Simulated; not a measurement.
# V_Th in ThSiO4 (I4_1/amd), charge −1, part 2 of 2

Aim: the structure, spin and electronic states of V_Th in ThSiO4 (I4_1/amd) with charge −1. The model is a cell of 96 host atoms with 1 Th taken out.

Plane-wave PAW DFT, PBEsol; relaxation and single points of a defect supercell at fixed charge in a uniform background.

So far: Starting point; Geometry, PBEsol.

## Step 3: Single point on the relaxed structure

Level of this step: plane-wave PAW DFT, PBEsol; single point of a supercell at fixed charge in a uniform background; PAW set soft_1.

The energy is taken again at one point at (¼, ¼, ¼), on the same structure. This run also reports how far each state near the gap is spread, and the spin density at the nuclei.

The sampling is now one point at (¼, ¼, ¼).

Input file qm1_M1.semi/input.yaml:

```yaml
crystal:
  checkpoint: "../qm1_M1.relax.run"
  host: checkpoint
total_charge: -1
basis:
  ecutwfc: 420
  xc_grid: 2
hamiltonian:
  xc: pbesol
  pseudopotentials: { kind: paw, paw: { folder: soft_1 }, xc_functional: pbe }
kpoints:
  mp_grid: { grid: [1, 1, 1], shift: [0.25, 0.25, 0.25] }
magnetization:
  spin_polarized: true
  initial_magnetization: 1
  spin_locking: { lock_magnetization: hard }
scf:
  occupations: { method: fermi_dirac, width: 0.01 }
  max_iter: 60
output:
  forces: true
  charged_corrections:
    epsilon: [3.7, 3.7, 3.93]
    static_epsilon: [13.49, 13.49, 12.0]
    defect_position: [0.75, 0.75, 0.5]
  eigenvalues: true
  eigenstates: { localisation: true }
  populations: true
  efg: {}
  write_density: true
  write_potential: true
  volumetric_format: npy
checkpoint:
  read: "../qm1_M1.relax.run"
  write: "../qm1_M1.semi.run"
  compress: false
  write_wavefunctions: false
  write_every: 100000
```

Started as:

```bash
dft run input.yaml --threads 4 --pin off --max-ram 17899MiB --backend cpu --events-out ev --progress --plain --runs-dir out
```

Numbers of over 12 decimals in the logs are rounded to 6 here.

Output:

```text
[...]
crystal.checkpoint: the structure is that of <dir>, a `relax` run, at its step 16: its result, under pbesol at a charge of -1 e; 95 atoms read, 0 with a starting moment; crystal.structure_sha256 for this input is
Th: projections on atomic orbitals take those of the free atom [Xe 4f14 5d10] 5f0 6s2 6p6 6d2 7s2, of charge +0.00 (hamiltonian.pseudopotentials.projection_atoms); [...]
Th: output.efg is read without spin–orbit coupling, which moves field gradients at and beside such atoms by some per cent and up to a factor of two; PAW files take it under magnetization.noncollinear and magnetization.spin_orbit
[...]
Crystal: 95 atoms, lattice volume = 1281.617 Å³
Basis set: ecut = 420 eV, 25017 PW (Γ), exchange–correlation on 160×160×160 points (8 copies of the dense FFT grid, shifted against one another)
Bands: 410, of which v1, the nominal top of the filled ones, is band 315 counted from 1 (314 counted from 0)
Symmetry: 1 space group operations
[...]
k-points: 1
[...]
Stability of the state it starts from, as read at its close in the collinear treatment: not read negative (Ritz values of 1 − χ₀K, real part plus size of imaginary part, from 0.88 to 0.99, by its mixing steps under no symmetry); [...]
Starting moments: Σ|m| = 1 μB on 95 of 95 sites; this step starts from the density that it was given
[...]
iter 1 solved again at ethr=1.28e-4 eV; its pass at ethr=3.10e-3 eV (dr2=8.05e-1 eV) is discarded
SCF iter   1: F=—  HF=-241900.456051 eV  |F-HF|=—  |Δ(HF+E_count)|=         —  Δρ=6.17e-3 (↑2.96e-3 ↓6.17e-3)  dr2=8.04e-1  dr2_m=1.34e-1  M=1.000 μB ∫|m|=3.057 μB  β_m=0.30  ethr=1.28e-4  ⟨swp⟩=4.0  Hψ=4952  notcnv=0
[...]
spin=Collinear: Kerker preconditioning applied to the charge; magnetization (m = ρ↑ − ρ↓) channel mixes plain (no charge-response kernel on spin).
SCF iter   2: F=—  HF=-241900.487207 eV  |F-HF|=—  |Δ(HF+E_count)|=   3.12e-2  Δρ=5.64e-3 (↑1.57e-3 ↓5.64e-3)  dr2=6.90e-1  dr2_m=7.61e-2  M=1.000 μB ∫|m|=2.967 μB  β_m=0.24  ethr=1.28e-4  ⟨swp⟩=2.0  Hψ=953  notcnv=0
[...]
SCF iter  27: F=-241900.433650 eV  HF=-241900.433650 eV  |F-HF|=9.90e-10  |Δ(HF+E_count)|=   1.37e-9  Δρ=2.49e-7 (↑8.88e-8 ↓2.49e-7)  dr2=1.51e-9  dr2_m=2.55e-10  M=1.000 μB ∫|m|=2.949 μB  ethr=2.53e-12  ⟨swp⟩=7.0  Hψ=3839  notcnv=0
SCF 1 converged in 27 iterations: F = -241900.433650 eV  dr2 = 1.51e-9
[...]
SCF converged after 27 iterations
[...]
Magnetization: 1.0000 μB (315.0000 up, 314.0000 down)
Absolute magnetization: 2.9553 μB (∫|ρ↑−ρ↓|, with the PAW one-centre terms)
[...]
Per-site moments (μB) at R_I (Å): [(-3.417015180072658e-5, 0.966803), (-0.000995842, 0.969354), (5.075141990620484e-5, 0.675835), [... 92 left out ...]
Free energy (F): -241900.433650 eV
[...]
Internal energy: -241900.414124 eV  (E = F + TS)
E sigma→0 (E₀):  -241900.423887 eV
Entropy (-TS):   -0.019526 eV (-0.206 meV/atom)
Fermi energy:    7.042240 (↑ 6.969037, ↓ 7.100348) eV
[...]
--- Forces (eV/Å), atoms counted from 1 ---
  atom   1  Th     0.00402638     0.02985019    -0.01091908
  atom   2  Th    -0.00871479    -0.04892623    -0.08125962
  [... 12 atoms left out ...]
  atom  15  Si     0.00094484     0.00161313     0.08259604
  [... 32 atoms left out ...]
  atom  48  O      0.00087019    -0.07692729     0.13860609
  [... 7 atoms left out ...]
  atom  56  O      0.06907500    -0.00178906    -0.00361303
  [... 22 atoms left out ...]
  atom  79  O     -0.02814594    -0.01801075     0.07944934
  [... 1 atom left out ...]
  atom  81  O     -0.00153639     0.07607843     0.13862750
  atom  82  O     -0.01407212     0.00175756    -0.01641254
  [... 3 atoms left out ...]
  atom  86  Si     0.00028763    -0.00108720    -0.17164345
  [... 1 atom left out ...]
  atom  88  O     -0.07063938     0.00258060    -0.00462681
  atom  89  O      0.02754576     0.01916650     0.07941082
  [... 4 atoms left out ...]
  atom  94  O      0.01417937    -0.00177890    -0.01729251
  [... 1 atom left out ...]
  max |Σ_I F_I| component: 1.56e-5 eV/Å
--- PAW observables at the nuclei: V_zz in 10²¹ V/m², potentials from the cell's mean, atoms counted from 1 ---
  [... 28 lines on atoms farther from the defect left out ...]
  atom  15  Si V_zz =    +1.863888   η = 0.0148   by run symmetry: allowed
            electrostatic potential = -1361.529860 V   contact ρ = 12819.148089 e/Å³   contact ρ_s (e/Å³): all electrons +0.236226, valence +0.242721
  [... 64 lines on atoms farther from the defect left out ...]
  atom  48  O  V_zz =    -7.560878   η = 0.6503   by run symmetry: allowed
[...]
atom  56  O  V_zz =    +3.932221   η = 0.8875   by run symmetry: allowed
[...]
atom  79  O  V_zz =    -4.046489   η = 0.3054   by run symmetry: allowed
[...]
atom  81  O  V_zz =    -7.555903   η = 0.6497   by run symmetry: allowed
[...]
atom  82  O  V_zz =    -4.944222   η = 0.6416   by run symmetry: allowed
[...]
atom  86  Si V_zz =    +2.627067   η = 0.8345   by run symmetry: allowed
[...]
atom  88  O  V_zz =    +3.933201   η = 0.8845   by run symmetry: allowed
[...]
atom  89  O  V_zz =    -4.050423   η = 0.3064   by run symmetry: allowed
[...]
atom  94  O  V_zz =    -4.937014   η = 0.6408   by run symmetry: allowed
[...]
F Makov-Payne    = n/a  (the rows are of the electrons' constant alone; dft place-levels tells what screens the charge)
[...]
--- Band table (eV) ---
[...]
--- Löwdin populations: 95 sites ---
  site symbol       q [e]    m [muB]
     0     Th     10.8325     0.0001
     1     Th     10.8438    -0.0019
  [... 12 atoms left out ...]
    14     Si      2.4052     0.0244
  [... 32 atoms left out ...]
    47      O      6.5243    -0.3121
  [... 7 atoms left out ...]
    55      O      6.5700     0.1194
  [... 22 atoms left out ...]
    78      O      6.5759     0.1716
  [... 1 atom left out ...]
    80      O      6.5244    -0.3119
    81      O      6.5615     0.2318
  [... 3 atoms left out ...]
    85     Si      2.4132    -0.0087
  [... 1 atom left out ...]
    87      O      6.5700     0.1191
    88      O      6.5758     0.1718
  [... 4 atoms left out ...]
    93      O      6.5616     0.2314
  [... 1 atom left out ...]
  spilling = 0.007462 (of n_electrons = 629.000000)
```

Wall time 3.3 min (4 threads of Arm Neoverse V2, shared host); peak memory 5 GiB; 13 min of CPU time.

Under PBEsol at one point at (¼, ¼, ¼) the largest force component on this structure is 0.17 eV/Å, so it isn't at rest in these settings.

States next to the filling edge at the first k-point, on the run's own zero (eigenstates.tsv). The participation number counts the atoms that a state is spread over, of 95; bands count from 0.

| spin | band | energy (eV) | occupation | participation | largest share on | share |
| --- | --- | --- | --- | --- | --- | --- |
| down | 308 | 6.830 | 1.00 | 20.7 | O94 | 0.12 |
| down | 309 | 6.879 | 1.00 | 22.4 | O82 | 0.13 |
| down | 310 | 6.905 | 1.00 | 23.1 | O79 | 0.12 |
| down | 311 | 6.945 | 1.00 | 21.9 | O79 | 0.10 |
| down | 312 | 6.986 | 1.00 | 16.8 | O56 | 0.12 |
| down | 313 | 7.092 | 0.70 | 5.3 | O88 | 0.30 |
| down | 314 | 7.111 | 0.26 | 9.0 | O89 | 0.20 |
| down | 315 | 7.132 | 0.04 | 8.8 | O82 | 0.20 |
| down | 316 | 12.237 | 0.00 | 13.6 | Th49 | 0.15 |
| down | 317 | 12.290 | 0.00 | 20.5 | Th13 | 0.12 |
| down | 318 | 12.301 | 0.00 | 22.9 | Th1 | 0.07 |
| up | 309 | 6.819 | 1.00 | 12.3 | O79 | 0.16 |
| up | 310 | 6.835 | 1.00 | 38.3 | O88 | 0.05 |
| up | 311 | 6.869 | 1.00 | 13.2 | O56 | 0.18 |
| up | 312 | 6.879 | 1.00 | 31.9 | O81 | 0.07 |
| up | 313 | 6.885 | 1.00 | 35.9 | O89 | 0.05 |
| up | 314 | 6.946 | 0.91 | 19.3 | O56 | 0.11 |
| up | 315 | 6.992 | 0.09 | 4.9 | O48 | 0.31 |
| up | 316 | 12.236 | 0.00 | 13.6 | Th49 | 0.15 |
| up | 317 | 12.290 | 0.00 | 20.4 | Th13 | 0.12 |
| up | 318 | 12.300 | 0.00 | 23.0 | Th1 | 0.07 |
| up | 319 | 12.304 | 0.00 | 16.4 | Th14 | 0.11 |

Löwdin populations of the atoms near the centre, and their excess over far atoms of the same element, which can also hold differences between inequivalent host sites (the log counts sites from 0):

| atom | distance from the centre (Å) | electrons | excess |
| --- | --- | --- | --- |
| O79 | 2.47 | 6.576 | -0.046 |
| O89 | 2.48 | 6.576 | -0.046 |
| O94 | 2.50 | 6.562 | -0.060 |
| O82 | 2.50 | 6.562 | -0.060 |
| O81 | 2.57 | 6.524 | -0.098 |
| O48 | 2.57 | 6.524 | -0.098 |
| O88 | 2.64 | 6.570 | -0.052 |
| O56 | 2.64 | 6.570 | -0.052 |

The largest moments in the atoms' spheres: O48 -0.23, O81 -0.23, O82 0.17, O94 0.17, O89 0.12, O79 0.12 μB.

Spin density in the ac plane at fractional y = 0.750, through the centre, with atoms of Th and O within 0.45 Å of it.

Ten even steps from '0' (-0.18 × 1e-2 e/Å³) to '9' (7.85 × 1e-2 e/Å³), each cell a mean:
```
000000000000000000000000000000000
000100000000000000000000000000000
001110000000000000100000000000000
134000000000000000000000000000000
022000000000000000000000000000000
000000000000000000000000000000110
000000000000000000000000000001992
000000000000100000000000000110761
000000000000000000000100000110000
000000000000000000001100000000000
000000000000000000000000000000000
000000000000000000000000000000000
000000000000000000000000000000000
000000000000000000111000000000000
000000000000000000131000000011000
000000000000000004820000000000000
000000000000000027930000000000000
000000000000000001100000000000000
000000000000022000000000000000000
000000000001023100000000000000000
000000000001100000000000000000000
000000000000000000000000000000000
000000000000000000000000000000000
000000000010000000000000000000000
```
Columns run along a (11.9 Å), rows up along c (11.9 Å). Atoms in or near the plane, at fractional coordinates: Th at (0.25, 0.00), O at (0.36, 0.16), O at (0.05, 0.33), Th at (0.25, 0.50), O at (0.37, 0.66), O at (0.05, 0.84), Th at (0.75, 0.00), O at (0.87, 0.16), O at (0.54, 0.33), O at (0.88, 0.67), O at (0.55, 0.84).

Valence density in the ac plane at fractional y = 0.750, through the centre, with atoms of Th and O within 0.45 Å of it. It is the smooth field of the valence electrons, not physical close to the nuclei.

Values in e/Å³, 13 rows by 16 columns, each cell a mean:
```
0.1 0.3 0.6 1.3 1.2 0.4 0.1 0.0 0.1 0.3 0.6 1.3 1.2 0.4 0.1 0.0
1.0 2.4 0.5 0.3 0.2 0.2 0.1 0.1 1.1 2.5 0.5 0.3 0.2 0.1 0.1 0.1
0.6 0.7 0.1 0.0 0.0 0.1 0.1 0.2 0.8 1.0 0.2 0.0 0.0 0.1 0.2 0.2
0.4 0.3 0.2 0.1 0.0 0.5 1.8 0.6 0.3 0.4 0.2 0.0 0.0 0.3 1.7 0.8
0.3 0.5 0.6 0.2 0.2 1.0 2.1 0.4 0.3 0.6 0.5 0.1 0.0 0.4 1.5 0.5
0.1 0.3 0.4 0.8 1.2 0.7 0.2 0.1 0.1 0.2 0.1 0.0 0.0 0.0 0.1 0.0
0.0 0.1 0.5 1.3 1.1 0.8 0.1 0.0 0.0 0.0 0.0 0.0 0.0 0.0 0.0 0.0
0.3 0.9 0.6 0.8 0.7 0.2 0.1 0.1 0.4 0.7 0.1 0.0 0.0 0.1 0.1 0.0
1.2 2.5 0.4 0.1 0.1 0.1 0.1 0.2 1.8 2.1 0.2 0.0 0.0 0.1 0.1 0.2
0.4 0.4 0.1 0.0 0.0 0.1 0.4 0.3 0.5 0.4 0.1 0.0 0.0 0.1 0.4 0.3
0.3 0.4 0.4 0.1 0.1 0.9 2.4 0.6 0.4 0.5 0.4 0.1 0.1 0.7 2.7 0.8
0.1 0.5 0.6 0.3 0.5 0.6 0.6 0.1 0.1 0.5 0.6 0.3 0.5 0.6 0.7 0.2
0.0 0.1 0.4 1.2 1.2 0.9 0.1 0.0 0.0 0.1 0.4 1.2 1.2 0.8 0.1 0.0
```
Columns run along a (11.9 Å), rows up along c (11.9 Å). Atoms in or near the plane, at fractional coordinates: Th at (0.25, 0.00), O at (0.36, 0.16), O at (0.05, 0.33), Th at (0.25, 0.50), O at (0.37, 0.66), O at (0.05, 0.84), Th at (0.75, 0.00), O at (0.87, 0.16), O at (0.54, 0.33), O at (0.88, 0.67), O at (0.55, 0.84).

Electrostatic potential energy in the ac plane at fractional y = 0.750, through the centre, with atoms of Th and O within 0.45 Å of it. With pseudopotentials it is smooth inside the atoms' cores, unlike the true potential.

Ten even steps from '0' (-57 eV) to '9' (16 eV), each cell a mean:
```
999986100037899999998730001689999
999887423578999999998863246899999
975588878899999998656887788999999
864589999999999997447999999999999
888899999999998888789999999999988
888889999999998898888999999999998
877889999999767888778899999996578
777889999997446887778899999974478
888889999888668988888999999998898
889989876678899998899999999999999
999998620026899999999999999999999
999987200016899999999999999999999
999986100037899999999999999999999
999987433578999999999999999999999
986588878899999998668999999999999
854589999999999996458999999999999
877899999999998887679999999999988
888889999999999988888899999999988
877889999999878887778899999997688
877889999998446887778899999974478
888889999888678988888899988876788
999989877678899999998988766788999
999998631026899999999874101478999
999987200016899999999840000378999
```
Columns run along a (11.9 Å; values clipped at the 3rd and 97th percentile), rows up along c (11.9 Å). Atoms in or near the plane, at fractional coordinates: Th at (0.25, 0.00), O at (0.36, 0.16), O at (0.05, 0.33), Th at (0.25, 0.50), O at (0.37, 0.66), O at (0.05, 0.84), Th at (0.75, 0.00), O at (0.87, 0.16), O at (0.54, 0.33), O at (0.88, 0.67), O at (0.55, 0.84).

From the caveats of place-levels on the PBEsol run of this state at one point at (¼, ¼, ¼), each cut to its opening words:

- charge −1 (1 μB): how wide its charge is, is not read beside other atoms or cores, and a band state would take no correction
- charge −1 (1 μB): the host's ions (past the first shell or, of a walk that freed a part, those that it held) aren't shown at rest: they stand up to 0.155 Å off their sites, 3.85 [...]
- charge −1 (1 μB): its displacements don't fall off away from the defect: farther atoms stand 0.025 Å off the host's places
- charge −1 (1 μB): its moments are held at its close (magnetization.spin_locking), by a field of 0.066 eV a Bohr magneton, and its energy and levels are of the state that this [...]

## Step 4: Summary of results

```json
{
  "charge": "−1",
  "total moment": "1.00 μB, locked in the input",
  "energy gained in the first finished relaxation of this state as set up": "3.01 eV, from the randomly displaced start",
  "largest displacement from the ideal sites": "0.19 Å",
  "atoms nearest to the centre": "O 2.47, O 2.48, O 2.50, O 2.50, O 2.57, O 2.57 Å",
  "correction by place-levels, image charge and alignment (PBEsol)": "0.68 eV",
  "states at the filling edge": "filled in part",
  "largest moment in an atom's sphere": "-0.23 μB on O48, 2.6 Å from the centre; 1 other comes within a tenth of that"
}
```

At charge −1 the cell relaxes by 3.01 eV from its start (a figure that depends in part on that start) in its first finished relaxation; after the last one (PBEsol) atoms stand up to 0.19 Å from the ideal sites. place-levels (PBEsol) holds charge −1 at 1 μB, and puts (0/−1) at 0.16 eV and (−1/−2) at 0.35 eV above the valence top, with a gap of 4.99 eV. The energy fell by 3.006 eV from the randomly displaced start; against the sites as typed, O88 ends farthest off, by 0.19 Å, once the mean shift is taken out. Under PBEsol at one point at (¼, ¼, ¼), some levels at the filling edge are filled in part, under a smearing of 0.01 eV. Keep in mind: one k-point off the zone centre stands for the whole zone; PBEsol makes the gap too small and tends to spread out bound carriers; spin–orbit coupling, which can matter with heavy atoms, is left out; force components of up to 0.17 eV/Å remain in a run at the final settings.

[Logs are printed without paths, hosts, clocks, repeated set-up lines and the standing remarks that a program may print on its own settings, such as how far it seeks lower states.]

[Hosts, paths, dates, database ids (printed as entryN), source tags and the programs' standing remarks are cut or masked in the printed files.]

[A defect's name tells the site on which it was built; relaxed atoms can leave that site.]

[For some hosts the program warned that the k-mesh of the response run may be too coarse for force constants and the static dielectric constant; such warnings are not shown here.]
